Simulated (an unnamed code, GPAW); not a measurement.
**Energy-loss spectra of BaHfP2 (model structure) at finite momentum**

What would EELS show for BaHfP2 (model structure) at finite q? The structure is a model built here, which may or may not match a known phase. It was built so: All N replaced by P and Sr replaced by Ba in the R-3m structure of SrHfN2. The cell is first relaxed with the unnamed code.

Main program and level: GPAW 26.7.0; DFT, PBE, plane-wave PAW (GPAW data sets), scalar-relativistic, RPA, finite momentum transfer.

Report form: the programs' logs are mostly left out.

## (1) Starting point

It takes space group R-3m (No. 166, trigonal). Conventional cell: a = 3.900 Å, b = 3.900 Å, c = 20.639 Å, α = 90.00°, β = 90.00°, γ = 120.00°. Nearest to Hf lie 6 P at 2.63 Å. Nearest to Ba lie 6 P at 3.06 Å. Nearest to P lie 3 Hf at 2.63 Å and 3 Ba at 3.06 Å. All N replaced by P and Sr replaced by Ba in the R-3m structure of SrHfN2. Farther neighbours are not listed.

## (2) Relaxation

The structure was built or cut out here, so it is relaxed before any spectrum is computed.

This step: DFT, PBE, plane-wave PAW, default files, scalar-relativistic, relaxation (unnamed code).

The input, input.yaml:

```yaml
crystal:
  lattice:
    - [1.9497858913, 1.1257094092, 6.87973097]
    - [-1.9497858913, 1.1257094092, 6.87973097]
    - [0.0, -2.2514188185, 6.87973097]
  atoms:
    - { symbol: Hf, position: [0.5, 0.5, 0.5] }
    - { symbol: Ba, position: [0.0, 0.0, 0.0] }
    - { symbol: P, position: [0.767368, 0.767368, 0.767368] }
    - { symbol: P, position: [0.232632, 0.232632, 0.232632] }
kpoints:
  mp_grid: { grid: [7, 7, 7] }
scf:
  occupations: { method: fermi_dirac, width: 0.05 }
hamiltonian:
  xc: pbe
output:
  forces: true
  stress: true
relax:
  f_tol: 0.02
  max_steps: 50
  cell: {}
```

Run with:

```
$ dft run input.yaml --threads 1 --pin off --max-ram 4096MiB --backend cpu --events-out ev --progress --plain --runs-dir out
```

Run time: 32 s. Hardware: 1 thread of Arm Neoverse V2, shared host; peak memory 0.44 GiB.

The steps of the relaxation:

```tsv
step	energy less that of the first step (eV)	largest force component (eV/Å)	pressure (GPa)	volume (Å³)
1	0.0000	0.0354	7.27	90.60
2	-0.1761	0.0697	-0.87	99.31
3	-0.1797	0.0196	-0.09	98.25
4	-0.1798	0.0128	0.02	98.17
5	-0.1798	0.0001	0.00	98.17
6*	-0.1811	0.0004	0.02	98.17
```

Relaxation steps marked * repeat the geometry before them on a plane-wave basis chosen anew for their cell, so energy and pressure can jump there.

Forces are held to the 12 operations that the run works with; a distortion that breaks them can't arise in this run.

```tsv
conventional cell, symmetrised	before	after	change
a (Å)	3.900	3.965	+1.7 %
b (Å)	3.900	3.965	+1.7 %
c (Å)	20.639	21.629	+4.8 %
volume (Å³/atom)	22.65	24.54	+8.4 %
```

The atoms that moved most (Å, as changes of fractional coordinates times the final cell):

```tsv
atom	dx	dy	dz	length
P4	0.000	0.000	-0.018	0.018
P3	0.000	0.000	0.018	0.018
```

The relaxed structure:

```
Hf Ba P
1.0
     1.98261    1.14466    7.20964
    -1.98261    1.14466    7.20964
     0.00000   -2.28932    7.20964
Hf Ba P
1 1 2
Direct
  0.50000 0.50000 0.50000
  0.00000 0.00000 0.00000
  0.76819 0.76819 0.76819
  0.23181 0.23181 0.23181
```

The relaxation ends with a largest force component of 3.6e-4 eV/Å and a pressure of 0.02 GPa.

## (3) Ground state

The self-consistent density comes first; it also tells whether there is a gap, which decides the occupations and the need for a Drude term.

This step: DFT, PBE, plane-wave PAW (GPAW data sets), scalar-relativistic, ground state (GPAW 26.7.0).

The input, gs.py:

```python
from ase import Atoms
from ase.dft.bandgap import bandgap
from gpaw import GPAW, PW, FermiDirac

atoms = Atoms(['Hf', 'Ba', 'P', 'P'],
              cell=[[1.982611029273, 1.144661011432, 7.209644667503],
                    [-1.982611029273, 1.144661011432, 7.209644667503],
                    [0.000000000000, -2.289322022915, 7.209644667495]],
              scaled_positions=[[0.500000000000, 0.500000000000, 0.500000000000],
                                [0.000000000000, 0.000000000000, 0.000000000000],
                                [0.768192299000, 0.768192299000, 0.768192299000],
                                [0.231807701000, 0.231807701000, 0.231807701000]],
              pbc=[True, True, True])
atoms.calc = GPAW(mode=PW(500), xc='PBE', kpts={'size': (7, 7, 7), 'gamma': True},
                  occupations=FermiDirac(0.05), maxiter=150, txt='gs.txt')
print('energy (eV)', atoms.get_potential_energy())
print('Fermi level (eV)', atoms.calc.get_fermi_level())
print('valence electrons', atoms.calc.get_number_of_electrons())
print('gap (eV)', bandgap(atoms.calc, output=None)[0])
print('direct gap (eV)', bandgap(atoms.calc, direct=True, output=None)[0])
atoms.calc.write('gs.gpw')
```

Run with:

```
$ OMP_NUM_THREADS=1 python gs.py
```

Numbers from this step:

- energy: -24.59 eV
- Fermi energy: 7.685 eV
- electrons: 32

There are states at the Fermi level within the smearing, so the occupations stay smeared.

## (4) Bands for the response

At the fixed density, many empty bands are solved on the mesh of the response, since the spectrum sums over them.

This step: DFT, PBE, plane-wave PAW (GPAW data sets), scalar-relativistic, bands at fixed density (GPAW 26.7.0).

The input, nscf.py:

```python
from ase.dft.bandgap import bandgap
from gpaw import GPAW, FermiDirac

calc = GPAW('gs.gpw').fixed_density(kpts={'size': (9, 9, 9), 'gamma': True}, nbands=69, convergence={'bands': 63},
                                    occupations=FermiDirac(0.05), txt='nscf.txt')
print('gap (eV)', bandgap(calc, output=None)[0])
print('direct gap (eV)', bandgap(calc, direct=True, output=None)[0])
print('top band over the Fermi level (eV)', min(calc.get_eigenvalues(kpt=k)[62] for k in range(len(calc.get_ibz_k_points()))) - calc.get_fermi_level())
calc.write('full.gpw', mode='all')
```

Run with:

```
$ OMP_NUM_THREADS=1 python nscf.py
```

## (5) Loss at finite momentum

At finite momentum transfer the loss function −Im 1/ε shows plasmons and single-particle transitions.

This step: DFT, PBE, plane-wave PAW (GPAW data sets), scalar-relativistic, RPA, finite momentum transfer (GPAW 26.7.0).

The input, eels.py:

```python
import numpy as np
from gpaw.response.df import DielectricFunction

df = DielectricFunction('full.gpw', frequencies={'type': 'nonlinear', 'domega0': 0.03, 'omega2': 8},
                        ecut=60,
                        eta=0.1,
                        nbands=63,
                        txt='df.txt')
for i, q_c in enumerate([[0.1111111111, 0.0000000000, 0.0000000000], [0.2222222222, 0.0000000000, 0.0000000000], [0.4444444444, 0.0000000000, 0.0000000000]]):
    df.get_eels_spectrum(xc='RPA', q_c=np.array(q_c), filename=f'eels_{i}.csv')
```

Run with:

```
$ OMP_NUM_THREADS=1 python eels.py
```

This step gave:

| Property | Result |
| --- | --- |
| centre of weight of the strongest loss peak in the window | 19.77 eV |

The momentum lies along (0.86, 0.49, 0.16); shown as far as the bands summed reach, 26 eV; sum at mesh points, not converged in k. Loss function −Im 1/ε(q,E) against energy loss; read off at these points:

```tsv
energy loss (eV)	q = 0.21 Å⁻¹	q = 0.41 Å⁻¹
0.00	0	0
0.50	0.0214	0.00919
1.00	0.0361	0.0224
1.50	0.0430	0.0311
2.00	0.0582	0.0486
2.50	0.0896	0.0714
3.00	0.0981	0.0802
3.50	0.0877	0.0982
4.00	0.0984	0.110
4.50	0.114	0.126
5.00	0.123	0.134
5.50	0.130	0.128
6.00	0.141	0.134
6.50	0.177	0.169
7.00	0.183	0.183
7.50	0.200	0.186
8.00	0.219	0.209
8.50	0.255	0.244
9.00	0.306	0.299
9.50	0.388	0.360
10.00	0.514	0.426
10.50	0.603	0.536
11.00	0.685	0.578
11.50	0.789	0.639
12.00	0.768	0.605
12.50	0.784	0.709
13.00	0.754	0.650
13.50	0.807	0.642
14.00	0.962	0.782
14.50	0.912	0.825
15.00	0.971	0.881
15.50	0.992	0.936
16.00	1.05	1.03
16.50	1.16	1.08
17.00	1.11	1.06
17.50	1.25	1.31
18.00	1.36	1.29
18.50	1.39	1.42
19.00	1.31	1.38
19.50	1.42	1.44
19.81	1.57	1.52
19.94	1.63	1.52
20.00	1.62	1.51
20.50	1.38	1.43
21.00	1.28	1.41
21.50	1.40	1.40
22.00	1.47	1.47
22.50	1.35	1.28
23.00	1.27	1.19
23.50	1.10	1.08
24.00	0.984	0.938
24.50	0.931	0.879
25.00	0.766	0.779
25.50	0.782	0.734
```

## (6) Results

| Property | Result |
| --- | --- |
| centre of weight of the strongest loss peak in the window (loss at finite momentum, q = 0.21 per Å) | 19.8 eV |

In words: At q = 0.21 Å⁻¹ the loss function has distinct maxima near 17.9 eV, 18.7 eV, 20.0 eV and 22.0 eV. Heights and fine structure depend on the k-mesh and the broadening typed. Spin-orbit coupling is left out although heavy atoms are present. The window ends at 26 eV, and stronger loss can lie above it. 

[Machine, clock and banner lines and Python warnings are left out of the logs.]

[Logs are printed without paths, hosts, clocks, repeated set-up lines and the standing remarks that a program may print on its own settings, such as how far it seeks lower states.]

[Hosts, paths, dates, database ids (printed as entryN), source tags and the programs' standing remarks are cut or masked in the printed files.]
